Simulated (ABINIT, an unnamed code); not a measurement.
# Hf (Hafnium): heat capacity C_V against temperature, fitted and tested on a withheld row

System: Hf (Hafnium), 2 Hf in the cell, space group P6_3/mmc. Cell as run: a = 3.107, b = 3.107, c = 4.928 Å, angles 90.0, 90.0, 120.0°, 2 atoms.

Method: DFT LDA, scalar-relativistic, plane waves, PseudoDojo norm-conserving pseudopotentials (ABINIT 10.8.3). Settings shared by all rows: cutoff 25 Ha, 12×12×6 k-mesh, nonlocal form Legendre, Gaussian occupations, smearing width 0.01 Ha, 3×3×2 q-mesh, DOS mesh 17×17×9. The base run prints -0.55 GPa, mostly the error of a finite basis; the relaxation, with a smoothed and higher cutoff, had brought the cell to rest. These are harmonic frequencies at zero temperature: anharmonic shifts and linewidths and thermal expansion are left out. Spin-orbit coupling is left out, which can matter for the heavy elements here. Electron-phonon sums were run after this but are left out, since no second program bore their λ out within 30 %; a λ that a log prints is not taken as a result. The cutoff lies under the value recommended for these files.

Harmonic thermodynamic functions per atom, summed over the density of states scaled to three modes an atom; melting is ignored.

The table, with one value held back:

| temperature (K) | heat capacity C_V (J/mol-atom/K) |
| --- | --- |
| 0 | 0.00 |
| 50 | 13.18 |
| 100 | 20.79 |
| 200 | 23.79 |
| 300 | 24.42 |
| 400 | 24.65 |
| 500 | ? |
| 600 | 24.81 |
| 700 | 24.85 |
| 800 | 24.87 |
| 900 | 24.88 |
| 1000 | 24.90 |

Q: Choose a law, fit it, and give the withheld heat capacity C_V (temperature = 500 K).

**Law.** At high temperature the harmonic heat capacity approaches 3R as C_V = 3R (1 − Θ²/20T² + b/T⁴), a parabola in 1/T², with Θ the second-moment Debye temperature. Only rows above 0.85 × 3R are used. In symbols, C_V = c0 + c1 w + c2 w², w = 10⁴/T², with heat capacity C_V in J/mol-atom/K.

**Fit.** Least squares on 8 rows gives c0 = 24.9444, c1 = -4.7827 and c2 = 0.65907.

| temperature (K) | w | computed | fit | computed − fit |
| --- | --- | --- | --- | --- |
| 200 | 0.25 | 23.79 | 23.790 | 0.000 |
| 300 | 0.11111 | 24.42 | 24.421 | -0.001 |
| 400 | 0.0625 | 24.65 | 24.648 | 0.002 |
| 600 | 0.027778 | 24.81 | 24.812 | -0.002 |
| 700 | 0.020408 | 24.85 | 24.847 | 0.003 |
| 800 | 0.015625 | 24.87 | 24.870 | 0.000 |
| 900 | 0.012346 | 24.88 | 24.885 | -0.005 |
| 1000 | 0.01 | 24.90 | 24.897 | 0.003 |

The intercept, 24.94, stands against 3R = 24.94 J/(mol K). From the linear term, Θ = √(−20 × 10⁴ c1 / c0) = 196 K.

**Prediction.** At temperature = 500 K, w = 0.04, so the law predicts 24.754 J/mol-atom/K. The computed value is 24.75 J/mol-atom/K, within one unit of its last digit of the prediction. The row lies between fitted rows, so this is an interpolation. The miss is of the size of the rounding of the printed values.

Wall times in the study that this comes from, which may hold more runs than are used here (ABINIT, LDA, Hf, 2 atoms, k-mesh 12×12×6, cutoff 25 Ha), on shared hosts:

| run | q-mesh | hardware | wall time |
| --- | --- | --- | --- |
| single point | – | 4 MPI ranks of Arm Neoverse V2 | 21 s |
| phonons by linear response | 3×3×2 | 4 MPI ranks of Arm Neoverse V2 | 41 min |
| phonon density of states | 3×3×2 | 1 thread of Arm Neoverse V2 | 0.58 s |

Each time is that of one step. Some steps read the files of earlier runs, which need not all be listed here.

[Hosts, paths, dates, database ids (printed as entryN), source tags and the programs' standing remarks are cut or masked in the printed files.]
